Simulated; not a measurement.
## ZrSeS (model structure): convergence and level of theory in optics

Aim: to see which settings the spectrum of ZrSeS (model structure) depends on, and what each costs. The structure is a model built here, which may or may not match a known phase.

Calculated with an electronic-structure code; DFT, PBE, plane-wave PAW, default files, scalar-relativistic, independent-particle optical response without local fields.

## 1. Starting point

The cell holds 3 atoms: 1 Zr, 1 Se and 1 S. Its edges and angles: a = 3.611 Å, b = 3.611 Å, c = 29.845 Å, α = 90.0°, β = 90.0°, γ = 120.0°. All Ti replaced by Zr in a single layer of TiSeS. Vacuum lies along c. The height across the vacuum is the one that the program set for its solve, not the one typed.

## 2. Relaxation

The structure was built or cut out here, so it is relaxed before any spectrum is computed.

This step: DFT, PBE, plane-wave PAW, default files, scalar-relativistic, relaxation.

input.yaml reads:

```yaml
crystal:
  lattice:
    - [3.61058387, 0.0, 0.0]
    - [-1.80529194, 3.12685736, 0.0]
    - [0.0, 0.0, 18.92030911]
  atoms:
    - { symbol: Zr, position: [0.0, 0.0, 0.49288607] }
    - { symbol: Se, position: [0.66666667, 0.33333333, 0.57988003] }
    - { symbol: S, position: [0.33333333, 0.66666667, 0.42011997] }
  periodic: [true, true, false]
kpoints:
  mp_grid: { grid: [7, 7, 1] }
scf:
  occupations: { method: fermi_dirac, width: 0.05 }
hamiltonian:
  xc: pbe
  pseudopotentials: { kind: paw }
output:
  forces: true
  stress: true
relax:
  f_tol: 0.02
  max_steps: 50
  cell: {}
```

Started as:

```sh
> dft run input.yaml --threads 4 --pin off --max-ram 8192MiB --backend cpu --events-out ev --progress --plain --runs-dir out
```

Numbers of over 12 decimals in the logs are rounded to 6 here.

What it wrote:

```text
[...]
F+E_penalty+E_count = -10559.35380237 eV   max|allowed force component| = 4.821e-3 eV/Å   (the final SCF, on the basis selected at the relaxed cell)
  cell:  # Å, volume = 362.2790 Å³
    - [3.743841, 2.9932937239908534e-9, 0]
    - [-1.871921, 3.242261, 0]
    - [0, 0, 29.845419]
  atoms:
    - { symbol: Zr, position: [-2.181969206100178e-19, -1.0909846030501033e-19, 0.312668] }
    - { symbol: Se, position: [0.666667, 0.333333, 0.367515] }
    - { symbol: S, position: [0.333333, 0.666667, 0.266223] }
[key lines of the parts left out:]
SCF converged after 10 iterations
Free energy (F): -10559.353802 eV
Fermi energy:    -5.512618 eV
P = ½ c Tr σ = 0.0088 N/m
```

It took 4 s on 4 threads of AMD EPYC 9R45, shared host; peak memory 0.68 GiB; 14 s of CPU time.

With the open boundary the program solves in a cell lengthened to 29.8 Å along the normal; volumes below are of that cell.

The steps of the relaxation:

```
step  energy less that of the first step (eV)  largest force component (eV/Å)  volume (Å³)
   1                                   0.0000                          0.8375       336.95
   2                                  -0.0845                          0.8452       360.22
   3                                  -0.1282                          0.0872       367.20
   4                                  -0.1315                          0.0260       362.81
   5                                  -0.1316                          0.0047       362.28
  6*                                  -0.1323                          0.0048       362.28
```

Relaxation steps marked * repeat the geometry before them on a plane-wave basis chosen anew for their cell, so energy and pressure can jump there.

Forces are held to the 6 operations that the run works with; a distortion that breaks them can't arise in this run.

```
cell as run  before  after  change
      a (Å)   3.611  3.744  +3.7 %
      b (Å)   3.611  3.744  +3.7 %
```

Final coordinates:

```xyz
3
Lattice="3.7438 0.0000 0.0000 -1.8719 3.2423 0.0000 0.0000 0.0000 29.8454" Properties=species:S:1:pos:R:3
Zr    0.0000    0.0000    9.3317
Se    1.8719    1.0808   10.9686
S     0.0000    2.1615    7.9455
```

The relaxation ends with a largest force component of 0.0048 eV/Å.

## 3. Spectrum

With the density converged, the vertical transitions are summed over the zone.

This step: DFT, PBE, plane-wave PAW, default files, scalar-relativistic, independent-particle optical response without local fields.

input.yaml reads:

```yaml
crystal:
  lattice:
    - [3.7438410227, 3.0e-09, 0.0]
    - [-1.871920514, 3.2422614319, 0.0]
    - [0.0, 0.0, 29.8454194373]
  atoms:
    - { symbol: Zr, position: [0.0, 0.0, 0.3126678172] }
    - { symbol: Se, position: [0.6666666667, 0.3333333333, 0.3675145196] }
    - { symbol: S, position: [0.3333333333, 0.6666666667, 0.2662230562] }
  periodic: [true, true, false]
kpoints:
  mp_grid: { grid: [7, 7, 1] }
scf:
  occupations: { method: fixed }
hamiltonian:
  xc: pbe
  pseudopotentials: { kind: paw }
output:
  optics:
    e_range: [0, 15]
    de: 0.05
    sigma: 0.1
    nscf_kmesh: { grid: [18, 18, 1] }
    bands: { spectra_wanted_up_to: 15 }
```

What it wrote:

```text
[...]
Crystal: 3 atoms, lattice volume = 362.279 Å³
Basis set: ecut = 420 eV, 7131 PW (Γ)
Bands: 21, of which v1, the nominal top of the filled ones, is band 17 counted from 1 (16 counted from 0)
[...]
k-points: 8 of 49 (time reversal used)
[...]
SCF 1 converged in 11 iterations: F = -10559.353862 eV  dr2 = 8.69e-12
[...]
SCF converged after 11 iterations
Free energy (F): -10559.353862 eV
[...]
Fermi energy:    -5.871262 eV
[...]
(head of the table of spectra)
# eps_inf(xx yy zz) = 3.719874 3.719874 2.295363
# eps_inf_bands = all
# eps_inf_summed_bands(xx yy zz) = 3.713317 3.713317 2.288959
# eps_inf_completed(xx yy zz) = 3.719874 3.719874 2.295363
# k_sum = mesh_cells
# eps2_relative_error = 0.0010
# eps_inf_relative_error = 0.0040
# f_sum_n_eff(xx yy zz) = 20.920416 20.920416 20.942678 of n_electrons = 34.000000
# f_sum_n_eff_momentum_only(xx yy zz) = 21.746479 21.746479 21.788422
# n_bands = 78
# n_bands_set_by = photon_energy
# valid_up_to_ev = 21.214875
# evaluated_top_ev = 72.800000
# all_electron_strengths = true
# band_completion = completed
# lanczos_steps = 5
# wanted_up_to_ev = 15.000000
# change_inside_cells = 0.0001 (estimated)
```

Run time: 23 s. Hardware: 4 threads; peak memory 1.5 GiB; 89 s of CPU time.

Numbers from this step:

* static polarisability along x: 6.460 Å
* onset (0.5 % absorbance, or the direct gap if higher): 1.258 eV
* strongest absorbance peak: 1.944 eV
* peak absorbance: 18.85 %
* least direct gap on the mesh: 1.258 eV
* bands summed: 78
* spectra valid up to: 21.21 eV
* program's estimate of the k-sum error in Im epsilon: 0.1 %
* electrons in the f-sum: 20.92

The absorbance of the free sheet, E ∥ x or y has structure finer than the step of the table below, so its rows give means over 0.5 eV, whole bins alone (the curve runs from 0 to 15 eV). Peaks (eV: height): 1.95: 18.8, 4.00: 9.03, 5.35: 17.9, 7.30: 9.18, 8.65: 12.4, 12.25: 10.9.

Table of absorbance of the free sheet, E ∥ x or y by photon energy; means over each step:

```
photon energy (eV)  absorbance of the free sheet, E ∥ x or y (%)
               0.5                                             0
               1.0                                         0.172
               1.5                                          4.42
               2.0                                          14.4
               2.5                                          5.48
               3.0                                          2.82
               3.5                                          4.25
               4.0                                          8.25
               4.5                                          10.3
               5.0                                          14.8
               5.5                                          16.2
               6.0                                          13.7
               6.5                                          8.10
               7.0                                          6.63
               7.5                                          8.10
               8.0                                          7.36
               8.5                                          9.15
               9.0                                          9.35
               9.5                                          8.60
              10.0                                          8.99
              10.5                                          7.59
              11.0                                          7.45
              11.5                                          8.46
              12.0                                          8.35
              12.5                                          8.67
              13.0                                          8.19
              13.5                                          5.70
              14.0                                          5.09
              14.5                                          5.73
```

## 4. Sum at the mesh points, 17×17×1

How good is the plain sum over mesh points?

input.yaml, as its differences from that of step 3:

```diff
@@ -22,3 +22,4 @@
     sigma: 0.1
-    nscf_kmesh: { grid: [18, 18, 1] }
+    nscf_kmesh: { grid: [17, 17, 1] }
+    kdotp_interpolation: "off"
     bands: { spectra_wanted_up_to: 15 }
```

What it wrote:

```text
[...]
Crystal: 3 atoms, lattice volume = 362.279 Å³
Basis set: ecut = 420 eV, 7131 PW (Γ)
Bands: 21, of which v1, the nominal top of the filled ones, is band 17 counted from 1 (16 counted from 0)
[...]
k-points: 8 of 49 (time reversal used)
[...]
SCF 1 converged in 11 iterations: F = -10559.353862 eV  dr2 = 8.69e-12
[...]
SCF converged after 11 iterations
Free energy (F): -10559.353862 eV
[...]
Fermi energy:    -5.871262 eV
[...]
(head of the table of spectra)
# eps_inf(xx yy zz) = 3.727818 3.727818 2.295429
# eps_inf_bands = all
# eps_inf_summed_bands(xx yy zz) = 3.721271 3.721271 2.289032
# eps_inf_completed(xx yy zz) = 3.727818 3.727818 2.295429
# k_sum = mesh_points (output.optics.kdotp_interpolation: off)
# eps_inf_relative_error = 0.0029
# f_sum_n_eff(xx yy zz) = 20.920630 20.920630 20.942641 of n_electrons = 34.000000
# f_sum_n_eff_momentum_only(xx yy zz) = 21.749548 21.749548 21.789309
# n_bands = 78
# n_bands_set_by = photon_energy
# valid_up_to_ev = 21.254388
# evaluated_top_ev = 72.650000
# all_electron_strengths = true
# band_completion = completed
# lanczos_steps = 5
# wanted_up_to_ev = 15.000000
```

The job ended after 14 s (4 threads; peak memory 1.2 GiB).

Read-outs, printed or worked out from the files:

| Property | Result |
| --- | --- |
| static polarisability along x | 6.479 Å |
| spectra valid up to | 21.25 eV |

The sum runs over mesh points 0.11 Å⁻¹ apart with no interpolation, so peaks are partly noise of the mesh and static values carry its error.

The absorbance of the free sheet has structure finer than the step of the table below, so its rows give means over 0.5 eV, whole bins alone (the curve runs from 0 to 15 eV). Peaks (eV: height): base run 1.95: 18.8, 4.00: 9.03, 5.35: 17.9, 7.30: 9.18, 8.65: 12.4, 12.25: 10.9; sum at the mesh points, 17×17×1 2.15: 16.4, 3.95: 9.95, 5.40: 19.7, 5.95: 16.4, 8.75: 12.6, 9.80: 10.5, 12.25: 10.5.

The runs together. Absorbance of the free sheet against photon energy; means over each step:

```
photon energy (eV)  base run (%)  sum at the mesh points, 17×17×1 (%)
               0.5             0                                    0
               1.0         0.172                                0.300
               1.5          4.42                                 4.59
               2.0          14.4                                 14.8
               2.5          5.48                                 4.28
               3.0          2.82                                 3.09
               3.5          4.25                                 4.31
               4.0          8.25                                 8.28
               4.5          10.3                                 10.2
               5.0          14.8                                 14.8
               5.5          16.2                                 16.0
               6.0          13.7                                 13.8
               6.5          8.10                                 8.01
               7.0          6.63                                 6.72
               7.5          8.10                                 8.14
               8.0          7.36                                 7.35
               8.5          9.15                                 9.10
               9.0          9.35                                 9.32
               9.5          8.60                                 8.76
              10.0          8.99                                 8.91
              10.5          7.59                                 7.61
              11.0          7.45                                 7.43
              11.5          8.46                                 8.43
              12.0          8.35                                 8.44
              12.5          8.67                                 8.68
              13.0          8.19                                 8.28
              13.5          5.70                                 5.61
              14.0          5.09                                 5.03
              14.5          5.73                                 5.67
```

The static polarisability goes from 6.46 to 6.48 Å and the least direct gap stays at 1.26 eV, in 59 % of the base run's time.

## 5. Norm-conserving files

The geometry of step 3 again, with the potentials and the cutoff changed.

Another family of potentials for the same physics.

This step: DFT, PBE, plane waves, norm-conserving files, scalar-relativistic, independent-particle optical response without local fields.

input.yaml, as its differences from that of step 4:

```diff
@@ -16,3 +16,3 @@
   xc: pbe
-  pseudopotentials: { kind: paw }
+  pseudopotentials: { kind: nc }
 output:
@@ -22,4 +22,3 @@
     sigma: 0.1
-    nscf_kmesh: { grid: [17, 17, 1] }
-    kdotp_interpolation: "off"
+    nscf_kmesh: { grid: [18, 18, 1] }
     bands: { spectra_wanted_up_to: 15 }
```

The cutoff isn't typed and follows the default for these files.

What it wrote:

```text
[...]
Crystal: 3 atoms, lattice volume = 362.279 Å³
Basis set: ecut = 1170.089609 eV, 33023 PW (Γ)
Bands: 21, of which v1, the nominal top of the filled ones, is band 17 counted from 1 (16 counted from 0)
[...]
k-points: 8 of 49 (time reversal used)
[...]
SCF 1 converged in 11 iterations: F = -4979.940058 eV  dr2 = 1.85e-8
[...]
SCF converged after 11 iterations
Free energy (F): -4979.940058 eV
[...]
Fermi energy:    -5.880268 eV
[...]
(head of the table of spectra)
# eps_inf(xx yy zz) = 3.715439 3.715439 2.297769
# eps_inf_bands = all
# eps_inf_summed_bands(xx yy zz) = 3.707062 3.707062 2.289546
# eps_inf_completed(xx yy zz) = 3.715439 3.715439 2.297769
# k_sum = mesh_cells
# eps2_relative_error = 0.0010
# eps_inf_relative_error = 0.0040
# f_sum_n_eff(xx yy zz) = 21.681381 21.681381 21.706850 of n_electrons = 34.000000
# f_sum_n_eff_momentum_only(xx yy zz) = 22.500074 22.500074 22.554365
# n_bands = 79
# n_bands_set_by = photon_energy
# valid_up_to_ev = 21.420817
# evaluated_top_ev = 72.950000
# band_completion = completed
# lanczos_steps = 8
# wanted_up_to_ev = 15.000000
# change_inside_cells = 0.0001 (estimated)
```

The job ended after 1.9 min (4 threads; peak memory 4.2 GiB; 7.5 min of CPU time).

Read-outs, printed or worked out from the files:

```
static polarisability along x                         : 6.449 Å
onset (0.5 % absorbance, or the direct gap if higher) : 1.259 eV
peak absorbance                                       : 18.81 %
least direct gap on the mesh                          : 1.259 eV
bands summed                                          : 79
spectra valid up to                                   : 21.42 eV
electrons in the f-sum                                : 21.68
```

The absorbance of the free sheet has structure finer than the step of the table below, so its rows give means over 0.5 eV, whole bins alone (the curve runs from 0 to 15 eV). Peaks (eV: height): base run 1.95: 18.8, 4.00: 9.03, 5.35: 17.9, 7.30: 9.18, 8.65: 12.4, 12.25: 10.9; norm-conserving files 1.95: 18.8, 4.00: 8.98, 5.35: 17.9, 7.30: 9.21, 8.65: 12.3, 9.80: 10.4, 12.25: 10.7.

The runs together. Table of absorbance of the free sheet by photon energy; means over each step:

```
photon energy (eV)  base run (%)  norm-conserving files (%)
               0.5             0                          0
               1.0         0.172                      0.169
               1.5          4.42                       4.41
               2.0          14.4                       14.3
               2.5          5.48                       5.45
               3.0          2.82                       2.81
               3.5          4.25                       4.26
               4.0          8.25                       8.27
               4.5          10.3                       10.3
               5.0          14.8                       14.8
               5.5          16.2                       16.1
               6.0          13.7                       13.6
               6.5          8.10                       8.10
               7.0          6.63                       6.61
               7.5          8.10                       8.08
               8.0          7.36                       7.33
               8.5          9.15                       9.08
               9.0          9.35                       9.30
               9.5          8.60                       8.50
              10.0          8.99                       8.97
              10.5          7.59                       7.52
              11.0          7.45                       7.40
              11.5          8.46                       8.40
              12.0          8.35                       8.32
              12.5          8.67                       8.61
              13.0          8.19                       8.23
              13.5          5.70                       5.63
              14.0          5.09                       5.10
              14.5          5.73                       5.75
```

The static polarisability hardly moves (6.460 to 6.449 Å), the least direct gap stays at 1.26 eV, the onset stays at 1.26 eV and the strongest peak stays at 1.94 eV, at 4.9 times the base run's time.

## 6. Runs side by side

Times are for 4 threads of AMD EPYC 9R45, shared host. Results by setting:

```
no.                                                run  static polarisability along x (Å)  least direct gap on the mesh (eV)     time  memory (GiB)
  1                                           spectrum                              6.460                              1.258     23 s           1.5
  2  sum at the mesh points, 17×17×1 (k not converged)                              6.479                              1.258     14 s           1.2
  3                              norm-conserving files                              6.449                              1.259  1.9 min           4.2
```

## 7. Summary of results

| Item | Value |
| --- | --- |
| static polarisability along x | 6.46 Å |
| onset (0.5 % absorbance, or the direct gap if higher) | 1.26 eV |
| strongest absorbance peak | 1.94 eV |
| peak absorbance | 18.8 % |

**Reading.** The static polarisability changes by under 1 % in “sum at the mesh points, 17×17×1” and “norm-conserving files”. Lines 0.1 eV wide carry a tail of absorption under the direct gap, past the threshold already at 1.18 eV. Excitons and phonon-assisted transitions are missing, and so are local fields; PBE gaps are as a rule too small, which pulls the onset down and the polarisability up. In the base run ε includes the program's bounded estimate of what the bands above those summed add. In the base run the cell is 29.8 Å high, and the in-plane polarisability is (ε − 1) times that height over 4π; a run in another cell uses its own height.

[Logs are printed without paths, hosts, clocks, repeated set-up lines and the standing remarks that a program may print on its own settings, such as how far it seeks lower states.]

[Hosts, paths, dates, database ids (printed as entryN), source tags and the programs' standing remarks are cut or masked in the printed files.]
